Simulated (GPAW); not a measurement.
## MgB2: what the settings do to the optical spectrum

How far do the settings move the optical read-outs of MgB2?

Method: DFT, PBE, plane-wave PAW (GPAW data sets), scalar-relativistic, RPA, optical limit, in GPAW 26.7.0.

Most raw output is cut from this account.

## (1) The starting structure

It takes space group P6/mmm (No. 191, hexagonal). The conventional cell has a = 3.085 Å, b = 3.085 Å, c = 3.523 Å, α = 90.00°, β = 90.00°, γ = 120.00°. Nearest to Mg lie 12 B at 2.51 Å. Nearest to B lie 3 B at 1.78 Å and 6 Mg at 2.51 Å. Farther neighbours are not listed.

## (2) Ground state

First the ground state: is it a metal or has it a gap?

This step: DFT, PBE, plane-wave PAW (GPAW data sets), scalar-relativistic, ground state (GPAW 26.7.0).

The input, gs.py:

```python
from ase import Atoms
from ase.dft.bandgap import bandgap
from gpaw import GPAW, PW, FermiDirac

atoms = Atoms(['Mg', 'B', 'B'],
              cell=[[3.085000000014, 0.000000000000, 0.000000000000],
                    [-1.542500000007, 2.671688370688, 0.000000000000],
                    [0.000000000000, 0.000000000000, 3.523000000000]],
              scaled_positions=[[0.000000000000, 0.000000000000, 0.000000000000],
                                [0.666666666667, 0.333333333333, 0.500000000000],
                                [0.333333333333, 0.666666666667, 0.500000000000]],
              pbc=[True, True, True])
atoms.calc = GPAW(mode=PW(400), xc='PBE', kpts={'size': (9, 9, 6), 'gamma': True},
                  occupations=FermiDirac(0.05), maxiter=150, txt='gs.txt')
print('energy (eV)', atoms.get_potential_energy())
print('Fermi level (eV)', atoms.calc.get_fermi_level())
print('valence electrons', atoms.calc.get_number_of_electrons())
print('gap (eV)', bandgap(atoms.calc, output=None)[0])
print('direct gap (eV)', bandgap(atoms.calc, direct=True, output=None)[0])
atoms.calc.write('gs.gpw')
```

The run is started by

```
$ OMP_NUM_THREADS=1 python gs.py
```

Elapsed: 6.2 s, on 1 thread of Arm Neoverse V2, shared host; peak memory 0.13 GiB.

Read-outs, printed or worked out from the files:

* energy: -15.32 eV
* Fermi energy: 7.128 eV
* electrons: 16

There are states at the Fermi level within the smearing, so the occupations stay smeared and the carriers get a Drude term.

## (3) Bands for the response

The response needs many more empty bands than the density does.

This step: DFT, PBE, plane-wave PAW (GPAW data sets), scalar-relativistic, bands at fixed density (GPAW 26.7.0).

The input, nscf.py:

```python
from ase.dft.bandgap import bandgap
from gpaw import GPAW, FermiDirac

calc = GPAW('gs.gpw').fixed_density(kpts={'size': (18, 18, 18), 'gamma': True}, nbands=31, convergence={'bands': 25},
                                    occupations=FermiDirac(0.05), txt='nscf.txt')
print('gap (eV)', bandgap(calc, output=None)[0])
print('direct gap (eV)', bandgap(calc, direct=True, output=None)[0])
print('top band over the Fermi level (eV)', min(calc.get_eigenvalues(kpt=k)[24] for k in range(len(calc.get_ibz_k_points()))) - calc.get_fermi_level())
calc.write('full.gpw', mode='all')
```

The run is started by

```
$ OMP_NUM_THREADS=1 python nscf.py
```

Run time: 76 s. Hardware: 1 thread; peak memory 0.28 GiB.

## (4) Dielectric function, RPA

Transitions between filled and empty bands, summed over the zone, give the optical response, so mesh, band count and broadening shape it.

The induced potential is part of this response.

This step: DFT, PBE, plane-wave PAW (GPAW data sets), scalar-relativistic, RPA, optical limit (GPAW 26.7.0).

The input, df.py:

```python
from gpaw.response.df import DielectricFunction

df = DielectricFunction('full.gpw', frequencies={'type': 'nonlinear', 'domega0': 0.03, 'omega2': 8},
                        ecut=80,
                        eta=0.15,
                        nbands=25,
                        rate=0.05,
                        txt='df.txt')
for direction in ['x', 'z']:
    df.get_dielectric_function(xc='RPA', direction=direction, filename=f'df_{direction}.csv')
```

The run is started by

```
$ OMP_NUM_THREADS=1 python df.py
```

Wall time 17 s (1 thread); peak memory 0.28 GiB.

Numbers from this step:

| Property | Result |
| --- | --- |
| centre of weight of the strongest loss peak in the window | 20.52 eV |

The Im ε has structure finer than the step of the table below, so its rows give means over 0.5 eV, whole bins alone (the curve runs from 0.305 to 23.7 eV). Peaks (eV: height): E ∥ x 2.24: 11.8, 7.44: 12.1; E ∥ z 4.61: 14.0, 5.12: 19.4, 6.39: 9.97.

Sum at mesh points, not converged in k. The Im ε by photon energy; means over each step:

```csv
photon energy (eV),E ∥ x,E ∥ z
1.0,11.4,8.37
1.5,6.20,2.37
2.0,7.26,1.07
2.5,8.39,0.704
3.0,4.58,0.643
3.5,3.06,0.864
4.0,1.93,2.11
4.5,2.09,9.87
5.0,3.22,14.4
5.5,4.00,7.45
6.0,3.89,6.28
6.5,7.81,8.20
7.0,11.4,3.76
7.5,11.4,2.43
8.0,7.48,3.52
8.5,6.26,2.34
9.0,4.80,2.14
9.5,3.13,2.16
10.0,2.84,2.52
10.5,2.77,1.98
11.0,2.57,2.18
11.5,1.77,2.44
12.0,1.44,2.21
12.5,1.29,1.65
13.0,1.45,1.65
13.5,1.05,1.68
14.0,0.851,1.63
14.5,0.784,1.74
15.0,0.760,1.20
15.5,0.738,0.940
16.0,0.559,0.649
16.5,0.467,0.544
17.0,0.530,0.442
17.5,0.516,0.487
18.0,0.417,0.430
18.5,0.363,0.369
19.0,0.339,0.339
19.5,0.306,0.394
20.0,0.258,0.286
20.5,0.252,0.288
21.0,0.235,0.303
21.5,0.199,0.220
22.0,0.216,0.220
22.5,0.190,0.243
23.0,0.173,0.224
```

## (5) Tetrahedron sum

Tetrahedron integration interpolates energies linearly between mesh points.

Changes to df.py since step 4:

```diff
@@ -6,5 +6,6 @@
                         nbands=25,
+                        integrationmode='tetrahedron integration',
                         rate=0.05,
                         txt='df.txt')
-for direction in ['x', 'z']:
+for direction in ['x']:
     df.get_dielectric_function(xc='RPA', direction=direction, filename=f'df_{direction}.csv')
```

The run is started by

```
$ OMP_NUM_THREADS=1 python df.py
```

Wall time 21 s (1 thread); peak memory 0.29 GiB.

Read-outs, printed or worked out from the files:

* centre of weight of the strongest loss peak in the window: 20.39 eV

The tetrahedron sum gives smoother curves; where it departs from the point sum, at least one of the two isn't converged on this mesh.

The Im ε has structure finer than the step of the table below, so its rows give means over 1 eV, whole bins alone (the curve runs from 0.305 to 23.7 eV). Peaks (eV: height): base run 2.2: 11.8, 7.4: 12.1; tetrahedron sum 2.5: 7.36, 7.4: 12.4.

The runs together. The Im ε by photon energy; means over each step:

```csv
photon energy (eV),base run,tetrahedron sum
1,16.5,14.1
2,7.59,5.16
3,4.72,5.34
4,2.23,2.47
5,3.16,2.95
6,4.55,4.13
7,11.0,10.9
8,7.92,9.21
9,4.86,4.93
10,2.87,3.16
11,2.43,2.47
12,1.44,1.72
13,1.34,1.29
14,0.856,0.967
15,0.771,0.757
16,0.573,0.583
17,0.516,0.505
18,0.420,0.407
19,0.340,0.321
20,0.267,0.257
21,0.230,0.209
22,0.207,0.198
23,0.172,0.176
```

The centre of weight of the strongest loss peak goes from 20.5 to 20.4 eV, at about the same cost with the bands' step included (this step alone took 21 s, against 17 s). The two runs hold different numbers of directions, so their times don't compare closely.

## (6) What came out

```yaml
centre_of_weight_of_the_strongest_loss_peak_in_the_window_first_axis: 20.5 eV
```

**Reading.** The centre of weight of the loss peak changes by under 1 % in “tetrahedron sum”. The carriers' damping of 0.05 eV is typed, not computed; it shapes the response at the lowest energies. The curves end at 24 eV, about where the summed bands run out. GPAW's carrier term has the form −ωp²/(ω + i·rate)², which damps like twice the rate and fails at low energy, so the curves leave the lowest energies out. In the base run the sum runs over mesh points 0.13 Å⁻¹ apart with no interpolation, so peaks are partly noise of the mesh, and the Drude plasma energy, a sum over the Fermi surface, isn't converged.

[Machine, clock and banner lines and Python warnings are left out of the logs.]

[Logs are printed without paths, hosts, clocks, repeated set-up lines and the standing remarks that a program may print on its own settings, such as how far it seeks lower states.]

[Hosts, paths, dates, database ids (printed as entryN), source tags and the programs' standing remarks are cut or masked in the printed files.]
